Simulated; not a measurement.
# Quasiparticle gap of HfIN (layers cut from the bulk crystal), part 3 of 3

How far does one-shot GW move the PBEsol gap of HfIN (layers cut from the bulk crystal)?

PBEsol, then G0W0 on it, plane waves, PAW. Known limits of the many-body steps: finite bands, screening cutoff and k mesh; no spin-orbit coupling in G0W0; screening cutoff under 40 eV in some runs.

So far. Step 3 (Bands along the symmetry lines): Over mesh and path the gap is 0.857 eV, from k = Γ to k = (0.333, 0.333, 0.000). The least direct gap found is 2.075 eV, at k = Γ. The program's warnings for this run: xc potential rough in thin density. Step 4 (The quasiparticle correction): Over 6 of 7 irreducible mesh points the G0W0 gap is 2.156 eV, from k = Γ to k = (0.333, 0.333, 0.000). The PBEsol gap of this run on the mesh is 0.857 eV.

### Step 5. Spin-orbit coupling

This run has two-component orbitals with spin-orbit coupling.

This step: DFT, PBEsol with spin-orbit coupling, plane waves, PAW; PAW set soft_1.

input.yaml reads:

```yaml
crystal:
  lattice:
    - [3.6386753935, 0.0, 0.0]
    - [-1.8193376967, 3.1511853269, 0.0]
    - [0.0, 0.0, 57.1]
  atoms:
    - { symbol: I, position: [0.6069530733, 0.3930469267, 0.3513734926] }
    - { symbol: Hf, position: [0.27361974, 0.72638026, 0.3894079724] }
    - { symbol: "N", position: [0.9402864067, 0.0597135933, 0.3963439252] }
    - { symbol: "N", position: [0.27361974, 0.72638026, 0.4267666621] }
    - { symbol: Hf, position: [0.9402864067, 0.0597135933, 0.433697563] }
    - { symbol: I, position: [0.6069530733, 0.3930469267, 0.4716045583] }
    - { symbol: I, position: [0.9402864067, 0.0597135933, 0.5283954417] }
    - { symbol: Hf, position: [0.6069530733, 0.3930469267, 0.566302437] }
    - { symbol: "N", position: [0.27361974, 0.72638026, 0.5732333379] }
    - { symbol: "N", position: [0.6069530733, 0.3930469267, 0.6036560748] }
    - { symbol: Hf, position: [0.27361974, 0.72638026, 0.6105920276] }
    - { symbol: I, position: [0.9402864067, 0.0597135933, 0.6486265074] }
  periodic: [true, true, false]
kpoints:
  mp_grid: { grid: [6, 6, 1] }
  band_path:
    path: [[0.0, 0.0, 0.0], [0.5, 0.0, 0.0], [0.3333333333, 0.3333333333, 0.0]]
    npoints: 1
hamiltonian:
  xc: pbesol
  pseudopotentials: { kind: paw_fr, paw: { folder: soft_1 }, xc_functional: pbe }
scf:
  occupations: { method: fermi_dirac, width: 0.02 }
  n_extra_bands: 16
magnetization:
  noncollinear: true
  spin_orbit: true
output:
  eigenvalues: true
  forces: true
  stress: true
```

On the command line:

```
$ dft run input.yaml --threads 2 --pin off --max-ram 92160MiB --backend cuda --events-out ev --progress --plain --runs-dir out --devices 1 --max-vram 13GiB
```

Numbers of over 12 decimals in the logs are rounded to 6 here.

The log of the run:

```text
[...]
GPUs: using 1 of 1 available (devices: 1).
[...]
non-collinear run that drives no moment, with spin-orbit: no starting moment large enough to seed its density (crystal.atoms[].spin), no starting occupations that ask for one, no magnetisation constraint and no magnetic field, so the semilocal B_xc is pinned to zero
[...]
GPU FFT provider: cuFFT
GPU libraries: cuBLAS 13.8.2, cuFFT 12.4.0, cuSOLVER 12.3.4
Crystal: 12 atoms, lattice volume = 654.717 Å³
Basis set: ecut = 420 eV, 12599 PW (Γ), exchange–correlation on 50×50×768 points (8 copies of the dense FFT grid, shifted against one another)
Bands: 208, of which v1, the nominal top of the filled ones, is band 192 counted from 1 (191 counted from 0)
Symmetry: 12 space group operations + 12 with time reversal
[...]
k-points: 7 of 36
Projection manifold: j_resolved (fully-relativistic pseudo-atomic orbitals)
[...]
GPU buffer pool allocated for 240000 grid points (all kernels)
[...]
SCF iter   1: F=—  HF=-93754.496226 eV  |F-HF|=—  |Δ(HF+E_count)|=         —  Δρ=7.22e-2  dr2=5.79e1  dr2_m=0.00e0 (ungated)  ethr=3.10e-3  |M|=0.00e0 ∫|m|=0.00e0 μB  |m|>n=0.0e0 m-floor=0.0e0 τ_xc=0.0e0  β_m=0.30  ⟨swp⟩=10.6  Hψ=4918  notcnv=0  defer=6
[...]
spin=Noncollinear: Resta preconditioning applied to the charge; magnetization (m_x, m_y, m_z) channels mix plain (no charge-response kernel on spin).
[...]
site 11: m = (+0.0000, +0.0000, +0.0000) μB, |m| = 0.0000 μB  (R = 1.25 Å)
Free energy (F): -93741.014303 eV
[...]
Internal energy: -93741.014302 eV  (E = F + TS)
E sigma→0 (E₀):  -93741.014303 eV
Entropy (-TS):   -0.000001 eV (-0.000 meV/atom)
Fermi energy:    -4.258186 eV
[...]
--- Forces (eV/Å), atoms counted from 1 ---
  atom   1  I     -0.00000000     0.00000000    -0.11935466
  atom   2  Hf    -0.00000000     0.00000000    -0.02990908
  atom   3  N      0.00000000    -0.00000000    -0.01417803
  atom   4  N     -0.00000000     0.00000000     0.00439279
  atom   5  Hf     0.00000000    -0.00000000    -0.04706722
  atom   6  I      0.00000000    -0.00000000     0.01075310
  atom   7  I     -0.00000000     0.00000000    -0.01075310
  atom   8  Hf     0.00000000     0.00000000     0.04706722
  atom   9  N      0.00000000    -0.00000000    -0.00439279
  atom  10  N     -0.00000000     0.00000000     0.01417803
  atom  11  Hf     0.00000000    -0.00000000     0.02990908
  atom  12  I      0.00000000    -0.00000000     0.11935466
  max |Σ_I F_I| component: 3.70e-17 eV/Å
--- 2D stress c σ (N/m, compression-positive) ---
        4.892497      -0.000000       0.000000
       -0.000000       4.892497       0.000000
        0.000000       0.000000       0.000000
  P = ½ c Tr σ = 4.8925 N/m
--- Band table (eV; the first three rows and the last of 7) ---
  k-point 0: bands = [... 188 lower, -4.5318, -4.5318, -4.4641, -4.4641, -2.8694, -2.8694, -2.8321, -2.8321, ... 12 higher]
  k-point 1: bands = [... 188 lower, -5.2538, -5.2538, -5.1521, -5.1521, -2.5770, -2.5770, -2.5023, -2.5023, ... 12 higher]
  k-point 2: bands = [... 188 lower, -6.0043, -6.0043, -5.8270, -5.8270, -2.3078, -2.3078, -2.2631, -2.2631, ... 12 higher]
  k-point 6: bands = [... 188 lower, -6.1778, -6.1778, -6.1752, -6.1752, -4.0277, -4.0277, -4.0223, -4.0223, ... 12 higher]
[key lines of the parts left out:]
SCF converged after 13 iterations
Magnetization: |M| = 0.0000 μB,  M = (+0.0000, +0.0000, +0.0000) μB
```

The job ended after 20 s (1 × NVIDIA H100 80GB HBM3 (shared by 6 runs) with 2 threads of AMD EPYC 7R13 (Zen 3), shared host; peak memory 1.5 GiB; 16 s of CPU time).

This step gave:

| Item | Value |
| --- | --- |
| gap | 0.4364 eV |
| valence top at | Γ |
| conduction bottom at | K |
| least direct gap | 1.595 eV |
| cell height | 57.10 Å |
| thickness between outer atoms | 16.97 Å |
| ionisation potential (top face) | 4.464 eV |
| electron affinity (top face) | 4.028 eV |

Over mesh and listed points the gap is 0.436 eV, from k = Γ to k = (0.333, 0.333, 0.000). The least direct gap found is 1.595 eV, at k = Γ. PBEsol+SOC against PBEsol: 0.436 − 0.857 = −0.421 eV, with the same mesh, set of files (read in its fully relativistic form for the spin-orbit run) and cutoff, and both edges at the same k points. The spin-orbit run sees mesh and listed points alone, so its gap is an upper bound: the coupling can move an edge off these points, and the change over the zone, its sign included where it is small, is not known.

### Step 6. Side by side

Each gap is the least one over the points named; times are wall times on shared hosts, not benchmarks. A G0W0 time includes the run's own self-consistent start. Runs with listed points see these and the mesh alone, so an edge that moves elsewhere is missed. Rows marked * are further runs, not shown as steps, whose inputs differ from the G0W0 step on the same start in the columns given; solver thresholds can differ too.

```
       level   mesh       files, cutoff  bands summed, screening                          points  gap (eV)  valence top      conduction bottom  least direct gap (eV)     time
      PBEsol  6×6×1  soft_1 PAW, 420 eV                        -                   mesh and path     0.857            Γ  (0.333, 0.333, 0.000)                  2.075     13 s
  PBEsol+SOC  6×6×1  soft_1 PAW, 420 eV                        -          mesh and listed points     0.436            Γ  (0.333, 0.333, 0.000)                  1.595     20 s
G0W0@PBEsol*  6×6×1  soft_1 PAW, 420 eV               417, 36 eV  6 of 7 irreducible mesh points     2.052            Γ  (0.333, 0.333, 0.000)                  2.853     50 s
 G0W0@PBEsol  6×6×1  soft_1 PAW, 420 eV               875, 65 eV  6 of 7 irreducible mesh points     2.156            Γ  (0.333, 0.333, 0.000)                  3.064  1.7 min
```

### Step 7. Results

* PBEsol gap over mesh and path: 0.857 eV, from k = Γ to k = (0.333, 0.333, 0.000)
* G0W0@PBEsol gap over 6 of 7 irreducible mesh points: 2.156 eV, from k = Γ to k = (0.333, 0.333, 0.000)
* PBEsol+SOC gap over mesh and listed points: 0.436 eV
* GW settings: 6×6×1 mesh, 779 empty bands, screening to 65 eV, PAW set soft_1 files
* known limits: finite bands, screening cutoff and k mesh; no spin-orbit coupling in G0W0; screening cutoff under 40 eV in some runs

Over 6 of 7 irreducible mesh points the G0W0 gap is 2.156 eV, from k = Γ to k = (0.333, 0.333, 0.000). The PBEsol gap of this run on the mesh is 0.857 eV. The two states that bound the G0W0 gap lie that far apart at the start, so the correction of the gap is 2.156 − 0.857 = +1.299 eV. The valence state moves by −5.333 − (−4.891) = −0.442 eV and the conduction state by −3.177 − (−4.034) = +0.857 eV, on the run's own scale; with 417 bands the edge states move by −0.078 and +1.117 eV, so the split between the edges depends on the bands and cutoff. Both edges that PBEsol shows over mesh and path lie at k points where levels were corrected. Levels at other points were not corrected, so a lower G0W0 gap elsewhere in the zone is not ruled out. From 417 bands and 36 eV to 875 bands and 65 eV the gap moves by 2.156 − 2.052 = +0.104 eV; bands and screening cutoff rise together, so their parts are not told apart. Two runs can't test a law of convergence, so the limit is not known. PBEsol+SOC against PBEsol: 0.436 − 0.857 = −0.421 eV, with the same mesh, set of files (read in its fully relativistic form for the spin-orbit run) and cutoff, and both edges at the same k points. The spin-orbit run sees mesh and listed points alone, so its gap is an upper bound: the coupling can move an edge off these points, and the change over the zone, its sign included where it is small, is not known. What spin-orbit coupling does to the G0W0 levels was not computed, so no sum with the G0W0 gap is formed. For the G0W0 step: the program's warnings for this run: metallic iterate. For the further run with 417 bands on the 6×6×1 mesh, the program warns: metallic iterate. The G0W0 runs are scalar-relativistic. No pair of G0W0 runs that differ in the mesh alone is shown (6×6×1 is a supercell whose nearest images lie 22 Å apart), so the error from the mesh is not known here. G0W0 is shown with one set of atomic data (soft_1 PAW), so the error from the files is not known here. A screening cutoff under 40 eV is crude: G0W0@PBEsol with 417 bands at 36 eV.

[Paths, hosts, dates, memory and timing lines, banners, echoed tables and standing remarks are left out of the program output.]

[Logs are printed without paths, hosts, clocks, repeated set-up lines and the standing remarks that a program may print on its own settings, such as how far it seeks lower states.]

[Runs of the session that timed out or met a known fault of the program may be left out.]

[Cells called generated may have been cut or substituted from an entry of the Crystallography Open Database or the Materials Project.]

[Hosts, paths, dates, database ids (printed as entryN), source tags and the programs' standing remarks are cut or masked in the printed files.]
